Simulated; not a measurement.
## Quasiparticle gap of Si3N4 (Fd-3m)

Wanted: the fundamental gap of Si3N4 (Fd-3m) with a many-body correction, and what it costs.

Method: HSE06, then G0W0 on it, plane waves, PAW.

**What was measured.**

- Gap 4.3 ± 0.25 eV: gap from soft X-ray absorption and emission edges; soft X-ray absorption and emission spectroscopy; powder (earlier literature measurement) (quoted in “Photoluminescence and electronic transitions in cubic silicon nitride”, 2016, pmc:4698759).

This is a report of a sequence of runs, with most program output left out.

In doubt: masses and optical values from hybrid runs of this build are listed as unsure (step 3), which bears on the screening that GW takes from such a start.

## 1. The structure

The structure is cubic, space group Fd-3m (No. 227). Conventional cell: a = 7.787 Å, b = 7.787 Å, c = 7.787 Å, α = 90.00°, β = 90.00°, γ = 90.00°. Nearest to Si lie 6 N at 1.89 Å. Nearest to Si lie 4 N at 1.79 Å. N has 4 Si at 1.79 to 1.89 Å nearest. Farther neighbours and most contacts between anions are not listed.

The cell and positions are those that the Materials Project relaxed with its own functionals (PBE, PBE+U or r2SCAN), kept fixed. This is not the form that Si3N4 usually takes at ambient conditions.

## 2. The starting point: HSE06

HSE06 mixes in a quarter of exact exchange at short range. Exchange couples all pairs of k points, which makes a full band path dear, so levels are read on the mesh and at chosen points.

This step: DFT, HSE06, plane waves, PAW; PAW set soft_1.

input.yaml

```yaml
crystal:
  lattice:
    - [0.0, 3.893718, 3.893718]
    - [3.893718, 0.0, 3.893718]
    - [3.893718, 3.893718, 0.0]
  atoms:
    - { symbol: Si, position: [0.125, 0.125, 0.625] }
    - { symbol: Si, position: [0.125, 0.625, 0.125] }
    - { symbol: Si, position: [0.625, 0.125, 0.125] }
    - { symbol: Si, position: [0.125, 0.125, 0.125] }
    - { symbol: Si, position: [0.75, 0.75, 0.75] }
    - { symbol: Si, position: [0.5, 0.5, 0.5] }
    - { symbol: "N", position: [0.367563, 0.367563, 0.367563] }
    - { symbol: "N", position: [0.352689, 0.882437, 0.882437] }
    - { symbol: "N", position: [0.882437, 0.882437, 0.352689] }
    - { symbol: "N", position: [0.882437, 0.352689, 0.882437] }
    - { symbol: "N", position: [0.367563, 0.367563, 0.897311] }
    - { symbol: "N", position: [0.367563, 0.897311, 0.367563] }
    - { symbol: "N", position: [0.882437, 0.882437, 0.882437] }
    - { symbol: "N", position: [0.897311, 0.367563, 0.367563] }
kpoints:
  mp_grid: { grid: [4, 4, 4] }
  band_path:
    path:
      - [0.0, 0.0, 0.0]
      - [0.5, 0.0, 0.5]
      - [0.625, 0.25, 0.625]
      - [0.375, 0.375, 0.75]
      - [0.5, 0.5, 0.5]
      - [0.5, 0.25, 0.75]
      - [0.0, 0.1666666667, -0.1666666667]
    npoints: 1
hamiltonian:
  xc: hse06
  pseudopotentials: { kind: paw, paw: { folder: soft_1 } }
scf:
  occupations: { method: fixed }
  n_extra_bands: 8
output:
  eigenvalues: true
  write_density: true
  write_potential: true
  elf: true
  volumetric_format: npy
```

Launch:

```
$ dft run input.yaml --threads 3 --pin off --max-ram 92160MiB --backend cuda --events-out ev --progress --plain --runs-dir out --devices 1 --max-vram 13GiB
```

Elapsed: 26 s, on 1 × NVIDIA H100 80GB HBM3 (shared by 6 runs) with 3 threads of AMD EPYC 7R13 (Zen 3), shared host; peak memory 1.3 GiB; 52 s of CPU time.

Numbers from this step:

```yaml
gap: 4.648 eV
valence_top_at: k = (0.000, 0.167, -0.167)
conduction_bottom_at: Γ
least_direct_gap: 4.695 eV
exact_exchange_fraction: 0.25
```

The gap is indirect, with the least direct gap 0.05 eV higher.

Electrostatic potential energy in the ac plane at fractional y = 0.353, with atoms of N within 0.2 Å of it. With pseudopotentials it is smooth inside the atoms' cores, unlike the true potential.

Ten even steps from '0' (-40 eV) to '9' (14 eV), each cell a mean:
```
999720279996115
799950049997201
699984249999621
899998779999976
999999878999999
899999755799999
889998743589999
888854774577447
799720277787202
589850048998400
589985259999852
899998789999997
899999989999999
889988988999999
888855788898679
```
Columns run along a (5.5 Å; values clipped at the 3rd and 97th percentile), rows up along c (5.5 Å). Atoms in or near the plane, at fractional coordinates: N at (0.37, 0.37), N at (0.88, 0.88), N at (0.37, 0.90), N at (0.90, 0.37).

ELF in the ac plane at fractional y = 0.353, with atoms of N within 0.2 Å of it. It is the smooth field of the valence electrons, not physical close to the nuclei.

Ten even steps from '0' (0.06) to '9' (0.85), each cell a mean:
```
725973795279659
942783297248605
951378788215866
950037998301589
840003797200147
321233343223222
214788731378875
626998993499899
833873697379727
852573388337833
861267798303787
851025897200379
531112364100125
213565321245542
325888862389997
```
Columns run along a (5.5 Å), rows up along c (5.5 Å). Atoms in or near the plane, at fractional coordinates: N at (0.37, 0.37), N at (0.88, 0.88), N at (0.37, 0.90), N at (0.90, 0.37).

## 3. G0W0 on the 4×4×4 mesh

G0W0 replaces the xc potential by the self-energy, built once from these orbitals. Only a window of levels is corrected, while the sums run over the empty bands that the input names. This step takes PAW set soft_1 files.

This step: G0W0 on HSE06, plane waves, PAW; PAW set soft_1.

input.yaml, the sections that differ from step 2:

```yaml
kpoints:
  mp_grid: { grid: [4, 4, 4] }
scf:
  occupations: { method: fixed }
gw:
  n_empty_bands: 647
  ecut_chi: 180.0
  qp_bands: [v4, c4]
  qp_kpoints: band_edges
  screening: { model: contour_deformation }
# crystal, hamiltonian: as in step 2
# output: removed
```

Wall time 64 s (1 × NVIDIA H100 80GB HBM3 (shared by 6 runs) with 3 threads); peak memory 2.3 GiB.

Numbers from this step:

```
bands summed                                 : 679
RPA ε∞ on this mesh (eigenvalues)            : 4.280, 4.280, 4.280
plane waves in the screening matrix          : 645
q-points in the mesh                         : 64
G0W0 gap on the mesh                         : 5.297 eV
k of the valence top                         : 0, 0.25, -0.25
k of the conduction bottom                   : 0, 0, 0
starting gap on the mesh                     : 4.677 eV
Z at the valence top                         : 0.8219
Z at the conduction bottom                   : 0.8549
least direct G0W0 gap on the computed points : 5.320 eV
```

The gap on the mesh goes from 4.68 eV to 5.30 eV, a correction of +0.62 eV. Between the two edge states, bare exchange in place of the xc potential would open the gap by 7.46 eV, and correlation takes back 6.84 eV. The start differs from the 4.65 eV found before because this mesh misses an edge.

Limits: finite bands, cutoff and mesh. v1 is the top filled band, c1 the lowest empty one. The levels before and after the correction (eV, zero at the valence-band top of each column):

```
       conduction bottom  valence top
HSE06               4.68         0.00
 G0W0               5.30         0.00
```

```
                   level  occupation  energy (eV)
HSE06            Γ v3-v1           2       -0.017
HSE06            Γ c1-c3           0        4.677
HSE06  (0 0.25 -0.25) v3           2       -1.022
HSE06  (0 0.25 -0.25) v2           2       -0.910
HSE06  (0 0.25 -0.25) v1           2        0.000
HSE06  (0 0.25 -0.25) c1           0        6.480
HSE06  (0 0.25 -0.25) c2           0        7.037
HSE06  (0 0.25 -0.25) c3           0        7.311
 G0W0            Γ v3-v1           2       -0.023
 G0W0            Γ c1-c3           0        5.297
 G0W0  (0 0.25 -0.25) v3           2       -1.063
 G0W0  (0 0.25 -0.25) v2           2       -0.950
 G0W0  (0 0.25 -0.25) v1           2        0.000
 G0W0  (0 0.25 -0.25) c1           0        7.119
 G0W0  (0 0.25 -0.25) c2           0        7.697
 G0W0  (0 0.25 -0.25) c3           0        7.948
```

The parts of the quasiparticle energy at the two band edges (eV; QP = start + Σx + Σc − Vxc):

```
 run               edge  start      Σx     Σc     Vxc     Z     QP
G0W0        valence top  10.06  -22.37   2.69  -19.38  0.82   9.76
G0W0  conduction bottom  14.74   -8.31  -4.15  -12.78  0.85  15.06
```

For a hybrid start, Vxc holds its share of exact exchange.

The mesh misses an edge: the HSE06 gap is 4.68 eV on it and 4.65 eV over the chosen points and its own mesh together. Taking the shift of +0.62 eV as rigid gives 5.27 eV for the zone.

## 4. Outcome

| Property | Result |
| --- | --- |
| HSE06 gap | 4.65 eV, indirect (only 47 meV under the direct gap) |
| G0W0 gap on the mesh | 5.30 eV, from k = (0.000, 0.250, -0.250) to k = Γ |
| G0W0 gap over the zone (rigid shift) | 5.27 eV |
| GW settings | 4×4×4 mesh, 647 empty bands, screening to 180 eV, PAW set soft_1 files |
| known limits | not at the basis limit |

G0W0 changes the gap by +0.62 eV, from 4.68 eV to 5.30 eV on the mesh: the valence edge shifts by −0.30 eV and the conduction edge by +0.32 eV on the run's own scale. Z is 0.82 and 0.85 at the edges, as usual for well-defined quasiparticles. The GW step took 64 s, about 2.5 times the 26 s of the HSE06 step. Bands and cutoff are finite, so the gap is not at the basis limit. The miss can reach some tenths of an eV and take either sign; the mesh is an error of its own. Against experiment, by G0W0@HSE06: the gap of 5.27 eV lies +0.97 eV from the measured 4.3 ± 0.25 eV (electronic, quoted 2016). The calculation has static nuclei and no excitons; a measured gap holds zero-point and thermal motion, which mostly lowers it. A miss this large is more than these effects usually give: tightly bound excitons can cover part of it, absorption edges can read low, one-shot GW can overshoot, and the runs shown don't tell these apart.

[Paths, hosts, dates, memory and timing lines, banners, echoed tables and standing remarks are left out of the program output.]

[Logs are printed without paths, hosts, clocks, repeated set-up lines and the standing remarks that a program may print on its own settings, such as how far it seeks lower states.]

[Runs of the session that timed out or met a known fault of the program may be left out.]

[Cells called generated may have been cut or substituted from an entry of the Crystallography Open Database or the Materials Project.]

[Hosts, paths, dates, database ids (printed as entryN), source tags and the programs' standing remarks are cut or masked in the printed files.]
